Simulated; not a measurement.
# Zn_Ga-H in GaAs (F-43m), charge 0

One charge state (0) of a complex in GaAs (F-43m), run in a cell of 64 host atoms with 1 Zn put on a site of the host and 1 H added.

Main program and level: unnamed code; plane-wave PAW DFT, PBE; relaxation and single points of a defect supercell.

Report form: the programs' logs are mostly left out.

**1. Set-up**

The cell holds 65 atoms: 31 Ga, 32 As, 1 Zn and 1 H. Cell: a = 11.487 Å, b = 11.487 Å, c = 11.487 Å, α = 90.0°, β = 90.0°, γ = 90.0°. It derives from GaAs (space group F-43m). Nearest the centre at fractional (0.500, 0.500, 0.500): Zn57 at 0.00 Å, H65 at 0.93 Å, As46 at 2.49 Å, As8 at 2.49 Å, As53 at 2.49 Å, As31 at 2.49 Å, Ga19 at 4.06 Å, Ga27 at 4.06 Å.

The host's dielectric constants go in as inputs: 15.80 for the electrons alone, 18.01 with the ions, from a response run on this crystal (DFPT, PBE) at that run's own cell.

The cell's shortest repeat is 11.5 Å.

**2. Relaxation, PBE**

Each atom starts 0.05 Å or so off its site in a random direction: a symmetric start keeps its symmetry, and would miss off-centre moves and Jahn–Teller distortions. Forces are taken at the zone centre alone.

q0.relax_smeared/input.yaml

```yaml
crystal:
  lattice:
    - [11.48698958, 0.0, 0.0]
    - [0.0, 0.0, -11.48698958]
    - [0.0, 11.48698958, 0.0]
  atoms:
    - { symbol: Ga, position: [0.0, 0.0, 0.0] }
    - { symbol: Ga, position: [0.0, 0.25, 0.25] }
    - { symbol: Ga, position: [0.25, 0.0, 0.25] }
    - { symbol: Ga, position: [0.25, 0.25, 0.0] }
    - { symbol: As, position: [0.125, 0.125, 0.375] }
    - { symbol: As, position: [0.125, 0.375, 0.125] }
    - { symbol: As, position: [0.375, 0.125, 0.125] }
    - { symbol: As, position: [0.375, 0.375, 0.375] }
    - { symbol: Ga, position: [0.0, 0.0, 0.5] }
    - { symbol: Ga, position: [0.0, 0.25, 0.75] }
    - { symbol: Ga, position: [0.25, 0.0, 0.75] }
    - { symbol: Ga, position: [0.25, 0.25, 0.5] }
    - { symbol: As, position: [0.125, 0.125, 0.875] }
    - { symbol: As, position: [0.125, 0.375, 0.625] }
    - { symbol: As, position: [0.375, 0.125, 0.625] }
    - { symbol: As, position: [0.375, 0.375, 0.875] }
    - { symbol: Ga, position: [0.0, 0.5, 0.0] }
    - { symbol: Ga, position: [0.0, 0.75, 0.25] }
    - { symbol: Ga, position: [0.25, 0.5, 0.25] }
    - { symbol: Ga, position: [0.25, 0.75, 0.0] }
    - { symbol: As, position: [0.125, 0.625, 0.375] }
    - { symbol: As, position: [0.125, 0.875, 0.125] }
    - { symbol: As, position: [0.375, 0.625, 0.125] }
    - { symbol: As, position: [0.375, 0.875, 0.375] }
    - { symbol: Ga, position: [0.0, 0.5, 0.5] }
    - { symbol: Ga, position: [0.0, 0.75, 0.75] }
    - { symbol: Ga, position: [0.25, 0.5, 0.75] }
    - { symbol: Ga, position: [0.25, 0.75, 0.5] }
    - { symbol: As, position: [0.125, 0.625, 0.875] }
    - { symbol: As, position: [0.125, 0.875, 0.625] }
    - { symbol: As, position: [0.375, 0.625, 0.625] }
    - { symbol: As, position: [0.375, 0.875, 0.875] }
    - { symbol: Ga, position: [0.5, 0.0, 0.0] }
    - { symbol: Ga, position: [0.5, 0.25, 0.25] }
    - { symbol: Ga, position: [0.75, 0.0, 0.25] }
    - { symbol: Ga, position: [0.75, 0.25, 0.0] }
    - { symbol: As, position: [0.625, 0.125, 0.375] }
    - { symbol: As, position: [0.625, 0.375, 0.125] }
    - { symbol: As, position: [0.875, 0.125, 0.125] }
    - { symbol: As, position: [0.875, 0.375, 0.375] }
    - { symbol: Ga, position: [0.5, 0.0, 0.5] }
    - { symbol: Ga, position: [0.5, 0.25, 0.75] }
    - { symbol: Ga, position: [0.75, 0.0, 0.75] }
    - { symbol: Ga, position: [0.75, 0.25, 0.5] }
    - { symbol: As, position: [0.625, 0.125, 0.875] }
    - { symbol: As, position: [0.625, 0.375, 0.625] }
    - { symbol: As, position: [0.875, 0.125, 0.625] }
    - { symbol: As, position: [0.875, 0.375, 0.875] }
    - { symbol: Ga, position: [0.5, 0.5, 0.0] }
    - { symbol: Ga, position: [0.5, 0.75, 0.25] }
    - { symbol: Ga, position: [0.75, 0.5, 0.25] }
    - { symbol: Ga, position: [0.75, 0.75, 0.0] }
    - { symbol: As, position: [0.625, 0.625, 0.375] }
    - { symbol: As, position: [0.625, 0.875, 0.125] }
    - { symbol: As, position: [0.875, 0.625, 0.125] }
    - { symbol: As, position: [0.875, 0.875, 0.375] }
    - { symbol: Zn, position: [0.5, 0.5, 0.5] }
    - { symbol: Ga, position: [0.5, 0.75, 0.75] }
    - { symbol: Ga, position: [0.75, 0.5, 0.75] }
    - { symbol: Ga, position: [0.75, 0.75, 0.5] }
    - { symbol: As, position: [0.625, 0.625, 0.875] }
    - { symbol: As, position: [0.625, 0.875, 0.625] }
    - { symbol: As, position: [0.875, 0.625, 0.625] }
    - { symbol: As, position: [0.875, 0.875, 0.875] }
    - { symbol: H, position: [0.453034, 0.453034, 0.453034] }
  host:
    repeats: [2, 2, 2]
    atoms:
      - { symbol: Ga, position: [0.0, 0.0, 0.0] }
      - { symbol: Ga, position: [0.0, 0.5, 0.5] }
      # ... 6 more atoms of the perfect host
basis:
  ecutwfc: 420
  xc_grid: 2
hamiltonian:
  xc: pbe
kpoints:
  mp_grid: { grid: [1, 1, 1] }
scf:
  occupations: { method: fermi_dirac, width: 0.01 }
  max_iter: 60
output:
  forces: true
  charged_corrections:
    epsilon: 15.8
    static_epsilon: 18.01
    defect_position: [0.5, 0.5, 0.5]
relax:
  f_tol: 0.01
  max_steps: 80
  random_displacement: { amplitude: 0.05, seed: 4962 }
checkpoint:
  write: "../q0.relax_smeared.run"
  compress: false
  write_wavefunctions: true
  write_every: 100000
```

Started as:

```bash
$ dft run input.yaml --threads 4 --pin off --max-ram 14131MiB --backend cpu --events-out ev --progress --plain --runs-dir out
```

The job ended after 4 min (4 threads of Arm Neoverse V1, shared host; peak memory 2.6 GiB).

The steps of the relaxation:

```tsv
step	energy less that of the first step (eV)	largest force component (eV/Å)
1	0.0000	25.5307
2	-6.5999	9.3207
3	-8.5687	3.6159
4	-9.3398	1.3733
5	-9.5804	0.3604
6	-9.5784	0.4220
7	-9.6240	0.1012
8	-9.6330	0.0423
9	-9.6358	0.0070
10	-9.6358	0.0070
11	-9.6360	0.0135
12	-9.6361	0.0007
13	-9.6361	0.0007
```

Relaxation step 6 was tried and not accepted.

The atoms that moved most (Å, from the sites as typed, ahead of the random displacement, the mean shift of all atoms taken out):

```tsv
atom	dx	dy	dz	length
Zn57	0.329	0.329	-0.329	0.570
H65	-0.244	-0.245	0.246	0.424
As8	-0.230	-0.230	0.230	0.398
Ga34	0.044	-0.074	0.074	0.114
Ga12	-0.074	0.044	0.074	0.114
Ga19	-0.074	-0.074	-0.044	0.114
As53	0.036	-0.021	-0.036	0.055
As31	-0.020	0.036	-0.036	0.055
```

The largest force component ends at 0.0007 eV/Å, within the tolerance of 0.01 eV/Å. The energy fell by 9.64 eV, counted from the randomly displaced start.

Neighbours of the ideal centre at the end:

```tsv
atom	distance (Å)
Zn57	0.571
H65	1.358
As31	2.536
As46	2.540
As53	2.545
As8	2.884
Ga27	4.058
Ga42	4.060
Ga28	4.060
Ga44	4.065
Ga50	4.065
Ga51	4.068
Ga58	4.085
Ga59	4.087
Ga60	4.090
```

Neighbours of the added atoms: H65: As8 1.53, Zn57 1.93, Ga34 3.17 Å.

**3. Single point on the relaxed structure**

The relaxed structure is kept and the sampling changed to a 2×2×2 shifted mesh. This run also reports how far each state near the gap is spread.

The sampling is now a 2×2×2 shifted mesh.

q0.point/input.yaml

```yaml
crystal:
  checkpoint: "../q0.relax_smeared.run"
  host: checkpoint
basis:
  ecutwfc: 420
  xc_grid: 2
hamiltonian:
  xc: pbe
kpoints:
  mp_grid: { grid: [2, 2, 2], shift: [0.5, 0.5, 0.5] }
scf:
  occupations: { method: fermi_dirac, width: 0.01 }
  max_iter: 60
output:
  forces: true
  eigenvalues: true
  charged_corrections:
    epsilon: 15.8
    static_epsilon: 18.01
    defect_position: [0.5, 0.5, 0.5]
  eigenstates: { localisation: true }
  populations: true
  band_densities: [{ bands: [v1, v1] }, { bands: [c1, c1] }]
  write_density: true
  write_potential: true
  volumetric_format: npy
  elf: true
checkpoint:
  read: "../q0.relax_smeared.run"
  write: "../q0.point.run"
  compress: false
  write_wavefunctions: false
  write_every: 100000
```

Elapsed: 5.9 min, on 4 threads; peak memory 7.6 GiB; 23 min of CPU time.

Under PBE at a 2×2×2 shifted mesh the largest force component on this structure is 0.13 eV/Å, so it isn't at rest in these settings.

States next to the filling edge at the first k-point, on the run's own zero (eigenstates.tsv). The participation number counts the atoms that a state is spread over, of 65; bands count from 0.

```tsv
spin	band	energy (eV)	occupation	participation	largest share on	share
both	442	6.657	2.00	44.3	As39	0.05
both	443	6.865	2.00	47.7	As32	0.03
both	444	6.910	2.00	44.0	As31	0.06
both	445	6.910	2.00	44.0	As46	0.06
both	446	7.349	2.00	50.8	As31	0.04
both	447	7.349	2.00	50.8	As46	0.04
both	448	8.521	0.00	62.5	Ga12	0.02
both	449	8.911	0.00	62.4	Ga2	0.02
both	450	9.223	0.00	55.2	Ga25	0.03
both	451	9.322	0.00	61.3	Ga3	0.03
both	452	9.322	0.00	61.3	Ga2	0.02
```

Under PBE at the first k-point of a 2×2×2 shifted mesh, the highest filled state is spread over 51 of 65 atoms, and the lowest empty one, 1.17 eV above it, is spread over 62 of 65 atoms.

Valence electrons by atom (Löwdin), nearest atoms first, with the excess over far atoms of the same element, which can also hold differences between inequivalent host sites (the log counts sites from 0):

```tsv
atom	distance from the centre (Å)	electrons	excess
Zn57	0.57	10.808	-
H65	1.36	1.091	-
As31	2.54	15.329	0.311
As46	2.54	15.329	0.311
As53	2.54	15.329	0.311
As8	2.88	14.905	-0.113
Ga27	4.06	12.938	-0.005
Ga42	4.06	12.938	-0.005
```

Smooth density of the highest filled band in the ac plane at fractional y = 0.500, through the centre, with atoms of Ga and Zn within 0.45 Å of it.

Values in units of 1e-3 Å⁻³, 13 rows by 16 columns, each cell a mean:
```
1.7 1.4 0.6 0.2 0.1 0.3 0.2 0.5 1.2 1.1 0.6 0.1 0.1 0.3 0.2 0.7
0.6 1.1 1.4 1.0 0.6 1.4 0.9 0.2 0.4 1.0 1.4 0.7 0.8 1.7 0.9 0.2
0.0 0.3 1.4 1.7 1.4 1.1 0.7 0.1 0.0 0.3 1.1 1.3 1.6 1.6 0.9 0.1
0.0 0.1 0.3 1.1 2.5 1.3 0.5 0.1 0.1 0.2 0.3 1.2 2.4 1.0 0.4 0.1
0.4 1.0 0.7 0.2 0.9 1.5 1.6 1.1 1.3 2.0 1.1 0.3 0.8 1.4 1.2 0.5
0.8 1.4 0.9 0.2 0.1 0.6 1.7 2.4 5.0 2.8 1.8 0.3 0.1 0.4 1.1 1.1
2.3 0.7 0.3 0.1 0.0 0.1 0.5 0.4 2.9 3.4 1.0 0.1 0.0 0.1 0.3 1.1
0.7 1.3 1.0 0.4 0.1 0.2 0.1 0.2 1.0 2.1 1.4 0.4 0.2 0.8 0.5 0.2
0.1 0.5 1.1 0.9 0.4 0.7 0.3 0.1 0.3 0.8 1.6 1.5 0.8 1.6 1.1 0.2
0.0 0.1 0.6 1.5 1.6 0.5 0.2 0.0 0.0 0.1 0.8 1.7 2.9 0.9 0.4 0.1
0.1 0.3 0.2 0.4 1.0 1.2 0.7 0.3 0.2 0.4 0.3 0.3 1.3 1.8 0.9 0.2
0.8 1.5 0.8 0.1 0.3 0.7 1.2 0.9 0.6 1.5 1.0 0.2 0.4 0.9 1.4 1.1
2.2 1.1 0.5 0.1 0.0 0.1 0.7 1.2 1.9 0.9 0.5 0.1 0.0 0.2 1.1 1.7
```
Columns run along a (11.5 Å), rows up along c (11.5 Å). Atoms in or near the plane, at fractional coordinates: Ga at (0.00, 0.00), Ga at (0.24, 0.24), Ga at (0.00, 0.50), Ga at (0.25, 0.75), Ga at (0.50, 0.00), Ga at (0.75, 0.25), Zn at (0.53, 0.53), Ga at (0.75, 0.75).

Smooth density of the lowest empty band in the ac plane at fractional y = 0.500, through the centre, with atoms of Ga and Zn within 0.45 Å of it.

Ten even steps from '0' (-1.42 × 1e-2 Å⁻³) to '9' (0.50 × 1e-2 Å⁻³), each cell a mean:
```
68887777777788985998877777777887
88877777777778899988777777777788
87777777777777888877777777777778
77777788887777777777778888877777
77777899998877777777788999887777
77778995189877777777889518988777
77778898699877777777889869987777
77777789998777777777788998877777
87777778887777777777777888777778
88877777777777778777777777777788
99887777777777888887777777777899
08988777777778887788777777778995
59988777777778898887777777778898
99887777777777888877777777777889
88777777877777777777777777777788
77777788888777777777778888777777
77777899999877777777789999877777
77778995499887777777889518987777
77778995599877777777889859987777
77777899998777777777778999877777
77777788887777788777777888777777
88777777777777888877777777777778
89887777777778999988777777777888
38987777777789950898877777777886
```
Columns run along a (11.5 Å), rows up along c (11.5 Å). Atoms in or near the plane, at fractional coordinates: Ga at (0.00, 0.00), Ga at (0.24, 0.24), Ga at (0.00, 0.50), Ga at (0.25, 0.75), Ga at (0.50, 0.00), Ga at (0.75, 0.25), Zn at (0.53, 0.53), Ga at (0.75, 0.75).

ELF in the ac plane at fractional y = 0.500, through the centre, with atoms of Ga and Zn within 0.45 Å of it. It is the smooth field of the valence electrons, not physical close to the nuclei.

Ten even steps from '_' (0.01) to '@' (0.51), each cell a mean:
```
..::==**==::________..--**++==....::==**++::________..--++++==..
==++##%%##++::..__..--**%%%%**====++##%%##++::..__..--**%%%%**==
++**%%@@@@%%**==--++##@@@@@@##++++**%%@@@@%%**==--==##%%@@@@##++
::--++##@@@@##++++**%%@@@@##==::::--++##@@@@##++++**%%@@%%##==::
__..::==####++--::==++##**--..______::==####++--::==++##**--..__
______::++++--..::..==++==..__________::++++--..::..==++==..____
____..--++++==....::==++==::________..::++++==....::==++==::____
__..--**%%%%**====++**%%##==::....::==++##%%**====++**%%##++::..
--++##@@@@@@##++++**%%@@@@%%**======**%%@@%%##++++**%%@@@@%%**==
++**%%@@@@##==::::--++%%@@%%**==----==**%%##==::::--++##@@@@##++
::==++##**--..______::==**++==--____::==++==::______::==##**++--
::..==++==..__________..::----::____..--==--..________::++++--__
..::==**++::____________::==----::::--==++--..______..--++++==..
==++##%%##++::..____..::**@@##----==++####++::..__..--**%%%%**==
++**%%@@@@%%**==--------++##**::::==##@@@@##++==--==##@@@@@@##++
::--++##@@@@##++++++**++--::..____::**%%@@@@##++++**%%@@@@##==::
____::==##**++----==++**--..______..::==##**++----==++##**==..__
____..--++++::....::==++--..__________::++++--..::..==++==..____
____..--**++--....::++**==::________..--++++==....::==**==::____
__..--**@@%%++====++##%%##++::..__..--**%%%%**====++##@@##++::..
--==**%%@@@@##++++**%%@@@@%%**==--++##@@@@@@##++++**%%@@@@%%**==
++**%%@@%%##++--::--++##@@@@##++++**%%@@@@##==::::--++##@@@@##++
--==++##**--..______::==##**++--::==++##**--..______::==##**++--
::..==++==..__________::++++--__::..==++==..__________::++++--__
```
Columns run along a (11.5 Å), rows up along c (11.5 Å). Atoms in or near the plane, at fractional coordinates: Ga at (0.00, 0.00), Ga at (0.24, 0.24), Ga at (0.00, 0.50), Ga at (0.25, 0.75), Ga at (0.50, 0.00), Ga at (0.75, 0.25), Zn at (0.53, 0.53), Ga at (0.75, 0.75).

**4. One more run at this charge**

The first relaxation is repeated from another random start, with a change in its input.

q0.try0/input.yaml

```yaml
crystal:
  lattice:
    - [11.48698958, 0.0, 0.0]
    - [0.0, 0.0, -11.48698958]
    - [0.0, 11.48698958, 0.0]
  atoms:
    - { symbol: Ga, position: [0.0, 0.0, 0.0] }
    - { symbol: Ga, position: [0.0, 0.25, 0.25] }
[... 5 atom lines left out ...]
    - { symbol: As, position: [0.375, 0.375, 0.375] }
[... 10 atom lines left out ...]
    - { symbol: Ga, position: [0.25, 0.5, 0.25] }
[... 7 atom lines left out ...]
    - { symbol: Ga, position: [0.25, 0.5, 0.75] }
[... 3 atom lines left out ...]
    - { symbol: As, position: [0.375, 0.625, 0.625] }
[... 10 atom lines left out ...]
    - { symbol: Ga, position: [0.5, 0.25, 0.75] }
[... 1 atom line left out ...]
    - { symbol: Ga, position: [0.75, 0.25, 0.5] }
[... 1 atom line left out ...]
    - { symbol: As, position: [0.625, 0.375, 0.625] }
[... 3 atom lines left out ...]
    - { symbol: Ga, position: [0.5, 0.75, 0.25] }
    - { symbol: Ga, position: [0.75, 0.5, 0.25] }
[... 1 atom line left out ...]
    - { symbol: As, position: [0.625, 0.625, 0.375] }
[... 3 atom lines left out ...]
    - { symbol: Zn, position: [0.5, 0.5, 0.5] }
[... 7 atom lines left out ...]
    - { symbol: H, position: [0.453034, 0.453034, 0.453034] }
  host:
    repeats: [2, 2, 2]
    atoms:
      - { symbol: Ga, position: [0.0, 0.0, 0.0] }
      - { symbol: Ga, position: [0.0, 0.5, 0.5] }
      # ... 6 more atoms of the perfect host
basis:
  ecutwfc: 420
  xc_grid: 2
hamiltonian:
  xc: pbe
kpoints:
  mp_grid: { grid: [1, 1, 1] }
scf:
  occupations: { method: cold, width: 0.1 }
  max_iter: 60
output:
  forces: true
  charged_corrections:
    epsilon: 15.8
    static_epsilon: 18.01
    defect_position: [0.5, 0.5, 0.5]
relax:
  f_tol: 0.01
  max_steps: 40
  random_displacement: { amplitude: 0.05, seed: 5062 }
```

Wall time 3.3 min (4 threads); peak memory 2.5 GiB; 13 min of CPU time.

The run converged with other settings, drawn as a test and not checked for convergence; the results below rest on the first set.

What was changed: wide smearing.

Its energy stands 0.039 eV above that of the sound run, in free energy, which holds the smearing's entropy term.

From the caveats of place-levels on the PBE run of this state at a 2×2×2 shifted mesh, each cut to its opening words:

- charge 0: its displacements don't fall off away from the defect: farther atoms stand 0.014 Å off the host's places

**5. Outcome**

- charge: 0
- total moment: none, the run has no spin polarisation
- energy gained in the first finished relaxation of this state as set up: 9.64 eV, from the start as set up
- largest displacement from the places given at the start: 0.57 Å
- atoms nearest to the centre: Zn 0.57, H 1.36, As 2.54, As 2.54, As 2.54, As 2.88 Å
- highest filled state at the first k-point: spread over 51 of 65 atoms
- lowest empty state at the first k-point: 1.17 eV above it, spread over 62 of 65 atoms

In words: At charge 0 the cell relaxes by 9.64 eV from its start (a figure that depends in part on that start) in its first finished relaxation; after the last one (PBE) atoms stand up to 0.57 Å from the places given at the start; at the first k-point the highest filled state is spread over 51 of 65 atoms and the lowest empty one lies 1.17 eV above it. place-levels (PBE) holds charge 0 at 0 μB (lowest) and 2 μB (1.19 eV over the lowest). The energy fell by 9.636 eV from the randomly displaced start; against the sites as typed, Zn57 ends farthest off, by 0.57 Å, once the mean shift is taken out. What this leaves open: PBE makes the gap too small and tends to spread out bound carriers; force components of up to 0.13 eV/Å remain in a run at the final settings.

[Logs are printed without paths, hosts, clocks, repeated set-up lines and the standing remarks that a program may print on its own settings, such as how far it seeks lower states.]

[Hosts, paths, dates, database ids (printed as entryN), source tags and the programs' standing remarks are cut or masked in the printed files.]

[A defect's name tells the site on which it was built; relaxed atoms can leave that site.]

[For some hosts the program warned that the k-mesh of the response run may be too coarse for force constants and the static dielectric constant; such warnings are not shown here.]
